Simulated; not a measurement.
# KMgH3 (Pm-3m): converging the G0W0 gap

Wanted: a G0W0 gap for KMgH3 (Pm-3m) that is converged in bands and cutoff, or an estimate of the limit.

Program: an electronic-structure code. Level of theory: G0W0 on PBE, plane waves, PAW. Results are calculated unless marked as measured.

Report form: the programs' logs are mostly left out.

### 1. Set-up

Symmetry: Pm-3m, No. 221, cubic system. The conventional cell has a = 4.025 Å, b = 4.025 Å, c = 4.025 Å, α = 90.00°, β = 90.00°, γ = 90.00°. K has 12 H at 2.85 Å nearest. Mg has 6 H at 2.01 Å nearest. H has 2 Mg at 2.01 Å and 8 H at 2.85 Å and 4 K at 2.85 Å nearest. Farther neighbours are not listed.

As a file:

```cif
data_structure
_symmetry_space_group_name_H-M 'P 1'
_symmetry_Int_Tables_number 1
_cell_length_a 4.0250
_cell_length_b 4.0250
_cell_length_c 4.0250
_cell_angle_alpha 90.000
_cell_angle_beta 90.000
_cell_angle_gamma 90.000
_cell_volume 65.21
loop_
_atom_site_label
_atom_site_type_symbol
_atom_site_fract_x
_atom_site_fract_y
_atom_site_fract_z
_atom_site_occupancy
K1 K 0.00000 0.00000 0.00000 1
Mg2 Mg 0.50000 0.50000 0.50000 1
H3 H 0.00000 0.50000 0.50000 1
H4 H 0.50000 0.00000 0.50000 1
H5 H 0.50000 0.50000 0.00000 1
```

The cell and positions come from the Crystallography Open Database and are kept as given unless a step says otherwise. The default PAW set here is soft_2. Its files were made with PBE.

### 2. 68 empty bands, screening to 60 eV

Now the one-shot GW correction: screening in the RPA, then the self-energy of the levels asked for.

Contents of input.yaml:

```yaml
crystal:
  lattice:
    - [4.025, 0.0, 0.0]
    - [0.0, 4.025, 0.0]
    - [0.0, 0.0, 4.025]
  atoms:
    - { symbol: K, position: [0.0, 0.0, 0.0] }
    - { symbol: Mg, position: [0.5, 0.5, 0.5] }
    - { symbol: H, position: [0.0, 0.5, 0.5] }
    - { symbol: H, position: [0.5, 0.0, 0.5] }
    - { symbol: H, position: [0.5, 0.5, 0.0] }
kpoints:
  mp_grid: { grid: [4, 4, 4] }
hamiltonian:
  xc: pbe
scf:
  occupations: { method: fixed }
gw:
  n_empty_bands: 68
  ecut_chi: 60
  qp_bands: [v2, c2]
  qp_kpoints: band_edges
  screening: { model: contour_deformation }
```

Run with:

```
$ dft run input.yaml --threads 3 --pin off --max-ram 64512MiB --backend cuda --events-out ev --progress --plain --runs-dir out --devices 1 --max-vram 24GiB  # rebuilt from the run's record
```

Elapsed: 3.2 s, on 1 × NVIDIA H100 80GB HBM3 (shared by 3 runs) with 3 threads of AMD EPYC 7R13 (Zen 3), shared host; peak memory 1 GiB.

This step gave:

- bands summed: 79
- RPA ε∞ on this mesh (eigenvalues): 3.269, 3.269, 3.269
- plane waves in the screening matrix: 81
- q-points in the mesh: 64
- G0W0 gap on the mesh: 4.334 eV
- k of the valence top: 0, 0, -0.5
- k of the conduction bottom: -0.5, -0.5, -0.5
- starting gap on the mesh: 2.451 eV
- Z at the valence top: 0.7763
- Z at the conduction bottom: 0.8148
- least direct G0W0 gap on the computed points: 6.562 eV

The gap on the mesh goes from 2.45 eV to 4.33 eV, a correction of +1.88 eV. Between the two edge states, bare exchange in place of the xc potential would open the gap by 7.39 eV, and correlation takes back 5.50 eV.

### 3. 194 empty bands, screening to 120 eV

Bands and screening cutoff are moved together, since each hides the error of the other.

input.yaml: that of step 2 with these lines changed.

```diff
@@ -18,4 +18,4 @@
 gw:
-  n_empty_bands: 68
-  ecut_chi: 60
+  n_empty_bands: 194
+  ecut_chi: 120
   qp_bands: [v2, c2]
```

Run time: 5.2 s. Hardware: 1 × NVIDIA H100 80GB HBM3 (shared by 3 runs) with 3 threads; peak memory 1.1 GiB; 5.7 s of CPU time.

Numbers from this step:

- bands summed: 205
- RPA ε∞ on this mesh (eigenvalues): 3.271, 3.271, 3.271
- plane waves in the screening matrix: 179
- q-points in the mesh: 64
- G0W0 gap on the mesh: 4.489 eV
- k of the valence top: 0, 0, -0.5
- k of the conduction bottom: -0.5, -0.5, -0.5
- starting gap on the mesh: 2.451 eV
- Z at the valence top: 0.7710
- Z at the conduction bottom: 0.8145
- least direct G0W0 gap on the computed points: 6.626 eV

Against the run with 4×4×4 mesh, 68 empty bands, screening to 60 eV, the gap moves by +0.16 eV.

### 4. 418 empty bands, screening to 200 eV

input.yaml: that of step 3 with these lines changed.

```diff
@@ -18,4 +18,4 @@
 gw:
-  n_empty_bands: 194
-  ecut_chi: 120
+  n_empty_bands: 418
+  ecut_chi: 200.0
   qp_bands: [v2, c2]
```

Elapsed: 7.5 s, on 1 × NVIDIA H100 80GB HBM3 (shared by 3 runs) with 3 threads; peak memory 1.4 GiB.

Numbers from this step:

```
bands summed                                 : 429
RPA ε∞ on this mesh (eigenvalues)            : 3.270, 3.270, 3.270
plane waves in the screening matrix          : 437
G0W0 gap on the mesh                         : 4.582 eV
k of the valence top                         : 0, 0, -0.5
k of the conduction bottom                   : -0.5, -0.5, -0.5
starting gap on the mesh                     : 2.451 eV
least direct G0W0 gap on the computed points : 6.678 eV
```

Against the run with 4×4×4 mesh, 194 empty bands, screening to 120 eV, the gap moves by +0.09 eV.

### 5. Changing the frequency model: 4×4×4 mesh, 418 empty bands, screening to 200 eV, plasmon pole

A plasmon pole stands in for the full frequency dependence of the screening; this run shows what that costs in accuracy.

input.yaml: that of step 4 with these lines changed.

```diff
@@ -22,2 +22,2 @@
   qp_kpoints: band_edges
-  screening: { model: contour_deformation }
+  screening: { model: godby_needs }
```

The job ended after 8.6 s (1 × NVIDIA H100 80GB HBM3 (shared by 3 runs) with 3 threads; peak memory 1.7 GiB; 15 s of CPU time).

Numbers from this step:

- bands summed: 429
- plasmon-pole fit frequency: 21.57 eV
- RPA ε∞ on this mesh (eigenvalues): 3.270, 3.270, 3.270
- plane waves in the screening matrix: 437
- G0W0 gap on the mesh: 4.586 eV
- k of the valence top: 0, 0, -0.5
- k of the conduction bottom: -0.5, -0.5, -0.5
- starting gap on the mesh: 2.451 eV
- least direct G0W0 gap on the computed points: 6.770 eV

Against the run with 4×4×4 mesh, 418 empty bands, screening to 200 eV, the gap moves by +0.005 eV.

### 6. Changing the files and raising the bands: 4×4×4 mesh, 620 empty bands, screening to 260 eV, hard PAW files

Other atomic data (hard PAW) test the pseudisation: the cutoff goes from 420 to 800 eV, with the same valence electrons. Bands and screening cutoff change too, so the step is no clean test of the files.

input.yaml, the sections that differ from step 5:

```yaml
hamiltonian:
  xc: pbe
  pseudopotentials: { kind: paw, source: dft }
gw:
  n_empty_bands: 620
  ecut_chi: 260.0
  qp_bands: [v2, c2]
  qp_kpoints: band_edges
  screening: { model: contour_deformation }
# crystal, kpoints, scf: as in step 5
```

Run time: 13 s. Hardware: 1 × NVIDIA H100 80GB HBM3 (shared by 3 runs) with 3 threads; peak memory 2 GiB; 23 s of CPU time.

This step gave:

```yaml
bands_summed: 631
rpa_eps_infinity_on_this_mesh_eigenvalues: 3.273, 3.273, 3.273
plane_waves_in_the_screening_matrix: 619
g0w0_gap_on_the_mesh: 4.603 eV
k_of_the_valence_top: 0, 0, -0.5
k_of_the_conduction_bottom: -0.5, -0.5, -0.5
starting_gap_on_the_mesh: 2.445 eV
least_direct_g0w0_gap_on_the_computed_points: 6.690 eV
```

Against the run with 4×4×4 mesh, 418 empty bands, screening to 200 eV, the gap moves by +0.02 eV.

### 7. Side by side

Times are wall times on 1 × NVIDIA H100 80GB HBM3 (shared by 3 runs) with 3 threads of AMD EPYC 7R13 (Zen 3), shared host, good to a factor of about two.

```tsv
mesh	files	frequency	bands summed	cutoff (eV)	start (eV)	G0W0 (eV)	time	host memory (GiB)
4×4×4	default PAW	contour deformation	79	60	2.451	4.334	3.2 s	1.0
4×4×4	default PAW	contour deformation	205	120	2.451	4.489	5.2 s	1.1
4×4×4	default PAW	contour deformation	429	200	2.451	4.582	7.5 s	1.4
4×4×4	default PAW	plasmon pole	429	200	2.451	4.586	8.6 s	1.7
4×4×4	hard PAW	contour deformation	631	260	2.445	4.603	13 s	2.0
```

How the two edges are built up, in eV (the quasiparticle level is the starting level plus Σx plus Σc less Vxc):

```tsv
run	edge	start	Σx	Σc	Vxc	Z	QP
79 bands	valence top	3.04	-14.69	2.27	-11.32	0.78	1.94
79 bands	conduction bottom	5.49	-5.69	-3.23	-9.71	0.81	6.27
205 bands	valence top	3.04	-14.69	1.97	-11.32	0.77	1.64
205 bands	conduction bottom	5.49	-5.69	-3.38	-9.71	0.81	6.13
429 bands	valence top	3.04	-14.69	1.85	-11.32	0.77	1.52
429 bands	conduction bottom	5.49	-5.69	-3.41	-9.71	0.81	6.10
```

### 8. What came out

| Quantity | Value |
| --- | --- |
| 79 bands, 60 eV | 4.334 eV |
| 205 bands, 120 eV | 4.489 eV |
| 429 bands, 200 eV | 4.582 eV |
| estimated limit in bands and cutoff | 4.67 eV |
| mesh and start | 4×4×4, PBE |

A line in one over the bands through the two highest rungs gives 4.67 eV, +0.08 eV from the top rung; the pair below gives 4.59 eV, so the estimate is still climbing. The rungs stand 0.33 eV (79 bands), 0.18 eV (205 bands) and 0.08 eV (429 bands) from it. From 79 to 429 bands the gap moves by +0.25 eV while the time grows 2.3-fold. Σc changes by −0.42 eV at the valence top and −0.17 eV at the conduction bottom, so the valence edge carries most of the change. The plasmon-pole model gives +0.005 eV against contour deformation, 0 % of the correction (the least direct gap moves by +0.09 eV), and saved no time in this program. With hard PAW files and 631 bands the gap is 4.60 eV; the line for the default PAW files gives 4.61 eV at that count, a difference of −0.01 eV that holds the line's own error too. The cheapest rung within 0.1 eV of this estimate is that with 429 bands (7.5 s). The 4×4×4 mesh is coarse for this cell (its supercell is 16 Å along the shortest edge). The RPA ε∞ on it, from the PBE start, is 3.27; such meshes misread the long-range screening, most where the gap is narrow. This is the ideal cubic cell; many perovskites, halides above all, are cubic only on average, and local tilts or off-centring can widen the gap.

[Paths, hosts, dates, memory and timing lines, banners, echoed tables and standing remarks are left out of the program output.]

[Logs are printed without paths, hosts, clocks, repeated set-up lines and the standing remarks that a program may print on its own settings, such as how far it seeks lower states.]

[Runs of the session that timed out or met a known fault of the program may be left out.]

[Cells called generated may have been cut or substituted from an entry of the Crystallography Open Database or the Materials Project.]

[Hosts, paths, dates, database ids (printed as entryN), source tags and the programs' standing remarks are cut or masked in the printed files.]
